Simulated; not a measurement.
# Bands by layer and vacuum level of monolayer InSe, strain +4 %

Wanted: the bands by layer, the work function or ionisation potential, and valence spectra of monolayer InSe, strain +4 %. Spin–orbit coupling is left out of the bands unless a step names it.

Calculated with an electronic-structure code; DFT, PBEsol, plane-wave PAW, scalar-relativistic; PAW set soft_1.

### 1. The structure

The cell holds 4 atoms: 2 Se and 2 In. Its edges and angles: a = 4.160 Å, b = 4.160 Å, c = 20.358 Å, α = 90.0°, β = 90.0°, γ = 120.0°. It derives from InSe. How the cell was made: sheets cut from a layered crystal; 1 sheet; biaxial strain (%): 4. Regions: L1, 1 atom (1 Se); L2, 1 atom (1 In); L3, 1 atom (1 In); rest, 1 atom (1 Se). Vacuum lies along c.

### 2. Relaxation

Levels and vacuum steps follow bond lengths, so the atoms are relaxed first. A dispersion term is on.

input.yaml reads:

```yaml
crystal:
  lattice:
    - [4.16, 0.0, 0.0]
    - [-2.08, 3.6026656796, 0.0]
    - [0.0, 0.0, 20.357712]
  atoms:
    - { symbol: Se, position: [0.333333333, 0.666666667, 0.631589247] }
    - { symbol: In, position: [0.666666667, 0.333333333, 0.569360054] }
    - { symbol: In, position: [0.666666667, 0.333333333, 0.43080578] }
    - { symbol: Se, position: [0.333333333, 0.666666667, 0.368410753] }
kpoints:
  mp_grid: { grid: [6, 6, 1] }
scf:
  occupations: { method: fermi_dirac, width: 0.02 }
  n_extra_bands: 8
hamiltonian:
  xc: pbesol
  pseudopotentials: { kind: paw, paw: { folder: soft_1 }, xc_functional: pbe }
  dispersion: d3bj
output:
  forces: true
  write_potential: true
  volumetric_format: []
relax:
  f_tol: 0.03
  max_steps: 45
```

Run with:

```console
$ dft run input.yaml --threads 4 --pin off --max-ram 11264MiB --backend cpu --events-out ev --progress --plain --runs-dir out
```

Numbers of over 12 decimals in the logs are rounded to 6 here.

What it wrote:

```text
scf.n_extra_bands = 8 over 29 filled bands (N_el = 58.0): the run solves 37 bands
Engine: dft, x86_64-unknown-linux-gnu
Pseudopotentials: kind: paw
Pseudopotential: Se, paw, valence charge 16, recommended cutoff 420 eV (normal), soft_1/Se.paw
Pseudopotential: In, paw, valence charge 13, recommended cutoff 420 eV (normal), soft_1/In.paw
Functional definition: PBEsol
  exchange = pbesol_x
  correlation = pbesol_c
Crystal: 4 atoms, lattice volume = 305.103 Å³
Basis set: ecut = 420 eV, 5895 PW (Γ), exchange–correlation on 60×60×288 points (8 copies of the dense FFT grid, shifted against one another)
Bands: 37, of which v1, the nominal top of the filled ones, is band 29 counted from 1 (28 counted from 0)
Symmetry: 6 space group operations
Space group: P3m1 (ITA 156), of the structure as read, at distance tolerance 6.7e-5 Å
k-points: 7 of 36 (time reversal used)
Non-local potential: Se, projectors of the file, l = 0: 2, l = 1: 2, l = 2: 3, l = 3: 1
Non-local potential: In, projectors of the file, l = 0: 2, l = 1: 2, l = 2: 2, l = 3: 1
PAW form: soft (Blöchl's): semilocal exchange-correlation on the pseudo side does not see the compensation charge
PAW frozen core: Se, regenerated for the run's functional, and the local potential with it (the file was generated under x = pbe(κ = 0.804, μ = 0.219515), c = pbe(β = 0.066725))
PAW frozen core: In, regenerated for the run's functional, and the local potential with it (the file was generated under x = pbe(κ = 0.804, μ = 0.219515), c = pbe(β = 0.066725))
PAW one-centre angular grid: Se, 590 points (default); XC on 64 Gauss nodes
PAW one-centre angular grid: In, 590 points (default); XC on 64 Gauss nodes
Initial density: superposition of atomic densities (neutral atoms: chi_scale 0, normalization atom)
Initial wavefunctions: pseudopotential atomic-orbital guess
Functional: x = pbesol(κ = 0.804, μ = 0.123457), c = pbesol(β = 0.046)
SCF iter   1: F=—  HF=-21902.372847 eV  |F-HF|=—  |Δ(HF+E_count)|=         —  Δρ=1.77e-2  dr2=1.92e0  ethr=3.10e-3  ⟨swp⟩=7.7  Hψ=1221  notcnv=0
preconditioner: auto → Resta (q_TF=auto, 2.069 Å⁻¹)  ε∞=1.9  [insulator: Δε(μ)=1.291 eV  Ē_g=13.946 eV  σ=0.020 eV  W_gap=1.00  n_scr=54 (ndim 8)  ℏωp=13.1 eV  f_vac=0.574  D(μ)=0.00/eV (n_scr^D=0)  ε∞_Penn≈1.9  vacuum switching on, ρ_ref=1.4e-2 e/Å³]
SCF iter   2: F=—  HF=-21901.943143 eV  |F-HF|=—  |Δ(HF+E_count)|=   4.30e-1  Δρ=8.90e-3  dr2=4.60e-1  ethr=3.10e-3  ⟨swp⟩=3.4  Hψ=463  notcnv=0  defer=21
SCF iter   3: F=—  HF=-21901.882681 eV  |F-HF|=—  |Δ(HF+E_count)|=   6.05e-2  Δρ=4.89e-3  dr2=9.89e-2  ethr=7.93e-4  ⟨swp⟩=3.3  Hψ=391  notcnv=0  defer=19
SCF iter   4: F=—  HF=-21901.873048 eV  |F-HF|=—  |Δ(HF+E_count)|=   9.63e-3  Δρ=1.84e-3  dr2=1.21e-2  ethr=1.71e-4  ⟨swp⟩=2.0  Hψ=343  notcnv=0  defer=19
SCF iter   5: F=—  HF=-21901.872090 eV  |F-HF|=—  |Δ(HF+E_count)|=   9.58e-4  Δρ=4.43e-4  dr2=2.40e-3  ethr=2.09e-5  ⟨swp⟩=2.1  Hψ=355  notcnv=0  defer=19
SCF iter   6: F=—  HF=-21901.872016 eV  |F-HF|=—  |Δ(HF+E_count)|=   7.41e-5  Δρ=2.12e-4  dr2=6.34e-4  ethr=4.14e-6  ⟨swp⟩=2.0  Hψ=300  notcnv=0  defer=19
SCF iter   7: F=—  HF=-21901.872005 eV  |F-HF|=—  |Δ(HF+E_count)|=   1.09e-5  Δρ=9.99e-5  dr2=6.66e-5  ethr=1.09e-6  ⟨swp⟩=1.3  Hψ=249  notcnv=0  defer=19
SCF iter   8: F=-21901.872025 eV  HF=-21901.872026 eV  |F-HF|=5.18e-7  |Δ(HF+E_count)|=   2.01e-5  Δρ=2.44e-5  dr2=2.87e-6  ethr=3.88e-8  ⟨swp⟩=11.0  Hψ=2248  notcnv=0
SCF 1 converged in 8 iterations: F = -21901.872025 eV  dr2 = 2.87e-6
  greatest PAW one-centre occupation: 1.000 electrons in one spin orbital (limit 2), on the Se atom at site 0 (counted from 0), in its partial waves of l = 2
relax step   1: F+E_penalty+E_count = -21901.87202503 eV  Δ(F+E_penalty+E_count) = +0.000e0 eV  max|allowed force component| = 5.021e-1 eV/Å  Δτ_max = 0.0000 Å  (8 SCF iters, dr2 threshold 2.25e-5 eV, accepted)
Initial density: handed on by an earlier stage of this run
Initial wavefunctions: those handed on with the density
iter 1 solved again at ethr=1.24e-4 eV; its pass at ethr=3.10e-3 eV (dr2=7.20e-2 eV) is discarded
SCF iter   1: F=—  HF=-21901.913604 eV  |F-HF|=—  |Δ(HF+E_count)|=         —  Δρ=4.10e-3  dr2=7.37e-2  ethr=1.24e-4  ⟨swp⟩=2.0  Hψ=1063  notcnv=0  defer=21
preconditioner: auto → Resta (q_TF=auto, 2.069 Å⁻¹)  ε∞=1.8  [insulator: Δε(μ)=0.809 eV  Ē_g=14.481 eV  σ=0.020 eV  W_gap=1.00  n_scr=54 (ndim 8)  ℏωp=13.1 eV  f_vac=0.602  D(μ)=0.00/eV (n_scr^D=0)  ε∞_Penn≈1.8  vacuum switching on, ρ_ref=1.5e-2 e/Å³]
SCF iter   2: F=—  HF=-21901.899486 eV  |F-HF|=—  |Δ(HF+E_count)|=   1.41e-2  Δρ=1.96e-3  dr2=1.24e-2  ethr=1.24e-4  ⟨swp⟩=3.6  Hψ=430  notcnv=0  defer=21
SCF iter   3: F=—  HF=-21901.897672 eV  |F-HF|=—  |Δ(HF+E_count)|=   1.81e-3  Δρ=1.01e-3  dr2=3.41e-3  ethr=2.13e-5  ⟨swp⟩=3.0  Hψ=366  notcnv=0  defer=21
SCF iter   4: F=—  HF=-21901.897512 eV  |F-HF|=—  |Δ(HF+E_count)|=   1.60e-4  Δρ=3.07e-4  dr2=8.45e-4  ethr=5.87e-6  ⟨swp⟩=2.0  Hψ=329  notcnv=0  defer=21
SCF iter   5: F=—  HF=-21901.897512 eV  |F-HF|=—  |Δ(HF+E_count)|=   2.11e-7  Δρ=1.98e-4  dr2=5.43e-4  ethr=1.46e-6  ⟨swp⟩=2.0  Hψ=304  notcnv=0  defer=21
SCF iter   6: F=—  HF=-21901.897465 eV  |F-HF|=—  |Δ(HF+E_count)|=   4.74e-5  Δρ=9.27e-5  dr2=6.62e-5  ethr=9.36e-7  ⟨swp⟩=1.4  Hψ=244  notcnv=0  defer=21
SCF iter   7: F=-21901.897458 eV  HF=-21901.897461 eV  |F-HF|=3.12e-6  |Δ(HF+E_count)|=   3.50e-6  Δρ=2.52e-5  dr2=5.03e-6  ethr=2.72e-8  ⟨swp⟩=9.9  Hψ=2089  notcnv=0
SCF 2 converged in 7 iterations: F = -21901.897458 eV  dr2 = 5.03e-6
  greatest PAW one-centre occupation: 1.000 electrons in one spin orbital (limit 2), on the Se atom at site 3 (counted from 0), in its partial waves of l = 2
relax step   2: F+E_penalty+E_count = -21901.89745793 eV  Δ(F+E_penalty+E_count) = -2.543e-2 eV  max|allowed force component| = 3.728e-1 eV/Å  Δτ_max = 0.1934 Å  (7 SCF iters, dr2 threshold 1.58e-5 eV, accepted)
SCF iter   1: F=—  HF=-21901.924328 eV  |F-HF|=—  |Δ(HF+E_count)|=         —  Δρ=1.39e-3  dr2=8.55e-3  ethr=1.27e-4  ⟨swp⟩=4.3  Hψ=663  notcnv=0  defer=20
preconditioner: auto → Resta (q_TF=auto, 2.069 Å⁻¹)  ε∞=1.8  [insulator: Δε(μ)=0.899 eV  Ē_g=14.373 eV  σ=0.020 eV  W_gap=1.00  n_scr=54 (ndim 8)  ℏωp=13.1 eV  f_vac=0.595  D(μ)=0.00/eV (n_scr^D=0)  ε∞_Penn≈1.8  vacuum switching on, ρ_ref=1.5e-2 e/Å³]
SCF iter   2: F=—  HF=-21901.922485 eV  |F-HF|=—  |Δ(HF+E_count)|=   1.84e-3  Δρ=6.78e-4  dr2=1.62e-3  ethr=1.47e-5  ⟨swp⟩=3.6  Hψ=469  notcnv=0  defer=20
SCF iter   3: F=—  HF=-21901.922221 eV  |F-HF|=—  |Δ(HF+E_count)|=   2.64e-4  Δρ=3.19e-4  dr2=4.21e-4  ethr=2.80e-6  ⟨swp⟩=2.6  Hψ=401  notcnv=0  defer=20
SCF iter   4: F=—  HF=-21901.922178 eV  |F-HF|=—  |Δ(HF+E_count)|=   4.24e-5  Δρ=1.00e-4  dr2=4.90e-5  ethr=7.25e-7  ⟨swp⟩=2.3  Hψ=317  notcnv=0  defer=20
SCF iter   5: F=—  HF=-21901.922193 eV  |F-HF|=—  |Δ(HF+E_count)|=   1.52e-5  Δρ=6.98e-5  dr2=1.07e-4  ethr=8.44e-8  ⟨swp⟩=2.0  Hψ=274  notcnv=0  defer=20
SCF iter   6: F=-21901.922178 eV  HF=-21901.922181 eV  |F-HF|=2.68e-6  |Δ(HF+E_count)|=   1.26e-5  Δρ=2.59e-5  dr2=3.96e-6  ethr=1.50e-8  ⟨swp⟩=10.0  Hψ=2016  notcnv=0
SCF 3 converged in 6 iterations: F = -21901.922178 eV  dr2 = 3.96e-6
relax step   3: F+E_penalty+E_count = -21901.92217815 eV  Δ(F+E_penalty+E_count) = -2.472e-2 eV  max|allowed force component| = 4.534e-2 eV/Å  Δτ_max = 0.0627 Å  (6 SCF iters, dr2 threshold 8.69e-6 eV, accepted)
SCF iter   1: F=—  HF=-21901.923302 eV  |F-HF|=—  |Δ(HF+E_count)|=         —  Δρ=4.27e-4  dr2=4.50e-4  ethr=1.27e-5  ⟨swp⟩=3.4  Hψ=580  notcnv=0  defer=20
preconditioner: auto → Resta (q_TF=auto, 2.069 Å⁻¹)  ε∞=1.8  [insulator: Δε(μ)=0.930 eV  Ē_g=14.366 eV  σ=0.020 eV  W_gap=1.00  n_scr=54 (ndim 8)  ℏωp=13.1 eV  f_vac=0.594  D(μ)=0.00/eV (n_scr^D=0)  ε∞_Penn≈1.8  vacuum switching on, ρ_ref=1.5e-2 e/Å³]
SCF iter   2: F=—  HF=-21901.923241 eV  |F-HF|=—  |Δ(HF+E_count)|=   6.16e-5  Δρ=1.90e-4  dr2=9.37e-5  ethr=7.77e-7  ⟨swp⟩=2.0  Hψ=442  notcnv=0  defer=20
SCF iter   3: F=—  HF=-21901.923169 eV  |F-HF|=—  |Δ(HF+E_count)|=   7.16e-5  Δρ=1.02e-4  dr2=4.48e-5  ethr=1.62e-7  ⟨swp⟩=2.0  Hψ=276  notcnv=0  defer=20
SCF iter   4: F=—  HF=-21901.923170 eV  |F-HF|=—  |Δ(HF+E_count)|=   9.55e-7  Δρ=3.91e-5  dr2=2.27e-5  ethr=7.73e-8  ⟨swp⟩=2.0  Hψ=271  notcnv=0  defer=20
SCF iter   5: F=—  HF=-21901.923168 eV  |F-HF|=—  |Δ(HF+E_count)|=   2.04e-6  Δρ=1.98e-5  dr2=2.16e-6  ethr=3.91e-8  ⟨swp⟩=1.6  Hψ=246  notcnv=0  defer=20
SCF iter   6: F=—  HF=-21901.923168 eV  |F-HF|=—  |Δ(HF+E_count)|=   4.41e-8  Δρ=7.50e-6  dr2=1.33e-7  ethr=3.72e-9  ⟨swp⟩=2.0  Hψ=258  notcnv=0  defer=20
SCF iter   7: F=-21901.923168 eV  HF=-21901.923168 eV  |F-HF|=4.02e-9  |Δ(HF+E_count)|=   3.27e-8  Δρ=1.21e-6  dr2=5.05e-9  ethr=1.72e-10  ⟨swp⟩=9.1  Hψ=1630  notcnv=0
SCF 4 converged in 7 iterations: F = -21901.923168 eV  dr2 = 5.05e-9
relax step   4: F+E_penalty+E_count = -21901.92316813 eV  Δ(F+E_penalty+E_count) = -9.900e-4 eV  max|allowed force component| = 9.199e-3 eV/Å  Δτ_max = 0.0162 Å  (7 SCF iters, accepted)
NSCF: frozen V_eff on 7 k-points
the band table was solved once a step of the walk had ended and its energy, with any forces and stress, was formed, with the checks that follow a solve (1415 applications of the Hamiltonian). They found nothing against the state; the energy, forces and stress were not computed again (output.eigenvalues in the input reference)
WARN: The output density's exchange-correlation potential varies sharply where the density is thin. Do not read a vacuum level from v_tot or v_xc, or from such a field of the output density. On a cell that repeats whose density bears no net charge and no dipole along the vacuum's axis use v_es (v_loc + v_h of the components); under efield.dipole_correction with no amplitude use v_es + v_field, which holds any externa [...]
SCF converged after 7 iterations
Free energy (F): -21901.923168 eV
Harris-Foulkes:  -21901.923168 eV  (|F-HF|=4.02e-9)
Internal energy: -21901.923168 eV  (E = F + TS)
E sigma→0 (E₀):  -21901.923168 eV
Fermi energy:    -0.582952 eV
--- Per-component energies (eV) ---
  E_band       = -1363.859003
  E_kinetic    = 656.431168
  E_local      = -35878.411185  (includes V_loc(G=0)·N_el)
  E_nonlocal   = -48.176275
  E_hartree    = 17598.594748
  E_xc         = -450.633285
  E_vxc        = -357.346612  (∫ρ·V_xc dr)
  E_paw        = -12448.830685  (= ΣΔE_a)
  E_vpaw       = -933.542795  (= ΣTr[D̂ρ^β])
  E_aug_tail   = -0.000483  (compensation charges beyond the density's cutoff)
  E_ewald      = 8667.380074
  E_disp       = -0.765955  (pairwise vdW)
  E_core_change = 2.488711  (= ΣΔE_core)
  E_smearing   = -0.000000  (= −TS)
  E_closure    = 0.000000  (closes the sum)
  Σ components = -21901.923168   (vs F -21901.923168, Δ=0.00e0)
--- Forces (eV/Å), atoms counted from 1 ---
  atom   1  Se     0.00000000    -0.00000000     0.00057193
  atom   2  In     0.00000000     0.00000000    -0.00920007
  atom   3  In     0.00000000     0.00000000     0.00753033
  atom   4  Se     0.00000000    -0.00000000     0.00109474
  max |Σ_I F_I| component: 3.08e-6 eV/Å
--- Band table (eV; the first three rows and the last of 7) ---
  k-point 0: bands = [... 25 lower, -2.0484, -1.9543, -1.9543, -1.1678, -0.1341, 1.0956, 3.3084, 3.3084, ... 4 higher]
  k-point 1: bands = [... 25 lower, -2.7467, -2.3382, -2.2068, -1.0676, 0.8764, 1.7742, 2.7370, 3.6027, ... 4 higher]
  k-point 2: bands = [... 25 lower, -2.8223, -2.8046, -2.6379, -1.5121, 1.1000, 1.1388, 3.3477, 3.4092, ... 4 higher]
  k-point 6: bands = [... 25 lower, -4.0630, -2.9477, -2.4287, -2.2750, 1.4957, 1.9148, 2.9193, 4.1267, ... 4 higher]
--- Relaxed structure (4 steps of the walk, 4 accepted, 0 SCFs on fresh bases) ---
  F+E_penalty+E_count = -21901.92316813 eV   max|allowed force component| = 9.199e-3 eV/Å
  atoms:
    - { symbol: Se, position: [0.333333, 0.666667, 0.626038] }
    - { symbol: In, position: [0.666667, 0.333333, 0.568045] }
    - { symbol: In, position: [0.666667, 0.333333, 0.432046] }
    - { symbol: Se, position: [0.333333, 0.666667, 0.374037] }
```

It took 28 s on 4 threads of Intel Xeon at 2.50GHz (Skylake/Cascade Lake), shared host; peak memory 0.64 GiB; 52 s of CPU time.

The steps of the relaxation:

```csv
step,energy less that of the first step (eV),largest force component (eV/Å)
1,0.0000,0.5021
2,-0.0254,0.3728
3,-0.0502,0.0453
4,-0.0511,0.0092
```

Forces are held to the 6 operations that the run works with; a distortion that breaks them can't arise in this run.

The atoms that moved most (Å):

| atom | dx | dy | dz | length |
| --- | --- | --- | --- | --- |
| Se4 | 0.000 | 0.000 | 0.115 | 0.115 |
| Se1 | 0.000 | 0.000 | -0.113 | 0.113 |
| In2 | 0.000 | 0.000 | -0.027 | 0.027 |
| In3 | 0.000 | 0.000 | 0.025 | 0.025 |

Final coordinates:

```xyz
4
Lattice="4.1600 0.0000 0.0000 -2.0800 3.6027 0.0000 0.0000 0.0000 20.3577" Properties=species:S:1:pos:R:3
Se    0.0000    2.4018   12.7447
In    2.0800    1.2009   11.5641
In    2.0800    1.2009    8.7955
Se    0.0000    2.4018    7.6145
```

This step gave:

* free energy: -21901.9232 eV
* Fermi energy: -0.5830 eV
* symmetry operations: 6
* gap on the k-mesh: 0.9335 eV
* ionisation potential, upper face: 5.791 eV
* upper vacuum level less the lowest empty level (Kohn–Sham affinity): 4.857 eV
* ionisation potential, lower face: 5.791 eV

The relaxation ends 13 meV an atom lower, with a largest force component of 0.0092 eV/Å.

### 3. Layer-resolved bands, DOS and potential

The main run: bands along the zone's path, the projected DOS and the planar potential.

input.yaml reads:

```yaml
crystal:
  lattice:
    - [4.1599999999, 0.0, 0.0]
    - [-2.08, 3.6026656797, 0.0]
    - [0.0, 0.0, 20.357712]
  atoms:
    - { symbol: Se, position: [0.3333333333, 0.6666666667, 0.6260383303] }
    - { symbol: In, position: [0.6666666667, 0.3333333333, 0.5680445468] }
    - { symbol: In, position: [0.6666666667, 0.3333333333, 0.432045906] }
    - { symbol: Se, position: [0.3333333333, 0.6666666667, 0.3740370509] }
kpoints:
  mp_grid: { grid: [6, 6, 1] }
scf:
  occupations: { method: fermi_dirac, width: 0.02 }
  n_extra_bands: 9
hamiltonian:
  xc: pbesol
  pseudopotentials: { kind: paw, paw: { folder: soft_1 }, xc_functional: pbe }
output:
  forces: true
  write_potential: true
  volumetric_format: []
  dos:
    projected: true
    de: 0.05
    e_range: [-30, 12]
    method: { smearing: { sigma: 0.12, scheme: gaussian } }
  eigenstates:
    kpoints:
      - [0.33333333, 0.33333333, 0.0]
      - [0.31666667, 0.31666667, 0.0]
      - [0.3, 0.3, 0.0]
      - [0.28333333, 0.28333333, 0.0]
      - [0.26666667, 0.26666667, 0.0]
      - [0.25, 0.25, 0.0]
      # [... 40 more points ...]
      - [0.36666667, 0.26666667, 0.0]
      - [0.35, 0.3, 0.0]
    e_range: [-8.0, 6.0]
    unfold:
      supercell_matrix: [[1, 0, 0], [0, 1, 0], [0, 0, 1]]
      layers:
        axis: 3
        edges: [0.177551, 0.435424, 0.438503, 0.561572, 0.564504, 0.822524]
```

What it wrote:

```text
Warning: the atoms were moved onto the symmetric positions of the space group found under crystal.symmetry.tolerance 1.0e-5 (fractional; no operation is sought that the atoms, as they stand in a round, miss by more than twice it, and no atom is moved by as much as it), and the run uses the moved positions. Before a round's move an operation carried an atom to 1.53e-4 Å from where it should land, the largest such dist [...]
[...]
Crystal: 4 atoms, lattice volume = 305.103 Å³
Basis set: ecut = 420 eV, 5895 PW (Γ), exchange–correlation on 60×60×288 points (8 copies of the dense FFT grid, shifted against one another)
Bands: 38, of which v1, the nominal top of the filled ones, is band 29 counted from 1 (28 counted from 0)
Symmetry: 12 space group operations
[...]
k-points: 7 of 36 (time reversal used)
[...]
SCF iter   1: F=—  HF=-21901.657181 eV  |F-HF|=—  |Δ(HF+E_count)|=         —  Δρ=1.80e-2  dr2=1.80e0  ethr=3.10e-3  ⟨swp⟩=7.4  Hψ=1256  notcnv=0
[...]
SCF iter   8: F=-21901.157213 eV  HF=-21901.157213 eV  |F-HF|=3.28e-8  |Δ(HF+E_count)|=   1.12e-7  Δρ=3.96e-6  dr2=4.34e-8  ethr=1.72e-10  ⟨swp⟩=16.9  Hψ=2203  notcnv=0
SCF 1 converged in 8 iterations: F = -21901.157213 eV  dr2 = 4.34e-8
[...]
NSCF: frozen V_eff on 48 k-points
SCF converged after 8 iterations
Free energy (F): -21901.157213 eV
[...]
Internal energy: -21901.157213 eV  (E = F + TS)
E sigma→0 (E₀):  -21901.157213 eV
Fermi energy:    -0.582961 eV
[...]
--- Forces (eV/Å), atoms counted from 1 ---
  atom   1  Se     0.00000000     0.00000000     0.05436325
  atom   2  In    -0.00000000    -0.00000000     0.02430820
  atom   3  In    -0.00000000    -0.00000000    -0.02430820
  atom   4  Se    -0.00000000     0.00000000    -0.05436325
  max |Σ_I F_I| component: 1.39e-17 eV/Å
--- Band table (eV; the first three rows and the last of 7) ---
  k-point 0: bands = [... 25 lower, -2.0484, -1.9543, -1.9543, -1.1678, -0.1341, 1.0956, 3.3084, 3.3084, ... 5 higher]
  k-point 1: bands = [... 25 lower, -2.7467, -2.3382, -2.2068, -1.0676, 0.8764, 1.7742, 2.7370, 3.6027, ... 5 higher]
  k-point 2: bands = [... 25 lower, -2.8223, -2.8046, -2.6379, -1.5121, 1.0999, 1.1388, 3.3477, 3.4092, ... 5 higher]
  k-point 6: bands = [... 25 lower, -4.0630, -2.9477, -2.4288, -2.2750, 1.4956, 1.9148, 2.9193, 4.1267, ... 5 higher]
```

Elapsed: 30 s, on 4 threads; peak memory 0.8 GiB; 79 s of CPU time.

This step gave:

```
free energy                                    : -21901.1572 eV
symmetry operations                            : 12
zero of energy                                 : valence-band maximum
share of occupied states in no projected shell : 0.003 of the occupied states in the window
```

A(k,E), total over k along the path and E. Zero: valence-band maximum.

Values in eV⁻¹, 12 rows by 16 columns, each cell a mean:
```
0.81 0.80 1.03 1.40 1.35 1.48 1.76 1.67 1.55 2.01 1.96 1.87 1.86 2.14 1.43 0.83
1.06 1.20 1.43 1.55 1.62 0.84 0.32 0.47 0.98 0.46 0.31 0.32 0.37 0.38 0.75 1.04
1.06 1.04 0.94 0.98 0.95 0.87 0.87 0.90 1.06 1.51 1.53 1.40 1.33 1.52 1.34 1.07
0.13 0.12 0.13 0.16 0.30 0.83 0.86 0.90 0.57 0.26 0.31 0.45 0.52 0.28 0.14 0.13
0.12 0.13 0.22 0.51 0.75 0.86 1.01 0.92 0.81 0.63 0.31 0.18 0.16 0.14 0.13 0.12
0.78 0.95 0.91 0.70 0.87 1.84 3.01 2.43 1.33 0.88 0.97 1.00 0.93 0.90 0.87 0.76
1.84 1.43 1.52 2.31 2.50 1.93 0.89 1.41 2.26 2.27 2.36 2.42 2.49 2.18 1.74 1.86
1.26 1.90 1.97 1.19 0.84 0.82 0.84 0.84 0.80 0.99 1.04 1.08 1.12 1.42 1.71 1.26
0.83 0.45 0.37 0.79 0.73 0.31 0.22 0.24 0.52 0.85 0.50 0.23 0.19 0.22 0.41 0.82
0.89 0.90 0.86 0.52 0.43 0.38 0.34 0.36 0.41 0.44 0.75 0.87 0.81 0.82 0.86 0.89
0.89 0.86 0.79 0.65 0.55 0.57 0.60 0.59 0.55 0.60 0.75 0.86 0.93 0.92 0.90 0.89
0.12 0.10 0.08 0.06 0.05 0.05 0.05 0.05 0.05 0.06 0.07 0.11 0.14 0.13 0.12 0.12
```
Columns: k along the path (Å⁻¹) from 0 to 2.38; rows upwards: E (eV) from -7.21 to 4.83.

A(k,E), top over k along the path and E. Zero: valence-band maximum.

Values in eV⁻¹, 12 rows by 16 columns, each cell a mean:
```
0.21 0.23 0.35 0.49 0.44 0.44 0.52 0.49 0.49 0.67 0.63 0.59 0.59 0.67 0.44 0.22
0.31 0.34 0.42 0.49 0.55 0.28 0.11 0.16 0.34 0.16 0.10 0.11 0.12 0.12 0.22 0.31
0.27 0.29 0.30 0.36 0.38 0.36 0.35 0.37 0.42 0.55 0.54 0.50 0.47 0.52 0.40 0.27
0.04 0.04 0.04 0.06 0.12 0.36 0.38 0.39 0.24 0.10 0.11 0.16 0.19 0.09 0.05 0.04
0.04 0.05 0.07 0.18 0.28 0.34 0.42 0.37 0.31 0.23 0.11 0.06 0.06 0.05 0.04 0.04
0.25 0.30 0.31 0.26 0.37 0.84 1.39 1.12 0.60 0.36 0.35 0.33 0.30 0.29 0.27 0.24
0.68 0.56 0.65 1.02 1.13 0.89 0.41 0.65 1.03 1.02 1.05 1.05 1.07 0.91 0.67 0.68
0.54 0.79 0.80 0.49 0.36 0.33 0.33 0.33 0.34 0.41 0.40 0.39 0.40 0.55 0.71 0.54
0.35 0.19 0.16 0.33 0.30 0.12 0.08 0.09 0.21 0.36 0.21 0.09 0.07 0.09 0.17 0.35
0.39 0.39 0.36 0.18 0.11 0.09 0.08 0.08 0.10 0.13 0.30 0.37 0.35 0.35 0.37 0.38
0.30 0.29 0.24 0.17 0.13 0.12 0.12 0.12 0.12 0.15 0.22 0.28 0.32 0.32 0.31 0.30
0.04 0.04 0.03 0.02 0.02 0.01 0.01 0.01 0.02 0.02 0.02 0.04 0.05 0.05 0.04 0.04
```
Columns: k along the path (Å⁻¹) from 0 to 2.38; rows upwards: E (eV) from -7.21 to 4.83.

(Continued in part 2 of 2.)

[Logs are printed without paths, hosts, clocks, repeated set-up lines and the standing remarks that a program may print on its own settings, such as how far it seeks lower states.]

[Hosts, paths, dates, database ids (printed as entryN), source tags and the programs' standing remarks are cut or masked in the printed files.]

[Maps of the electrostatic potential energy from the program leave out the sawtooth potential of an applied field or a dipole correction, so their vacuum need not be flat; work functions include it.]
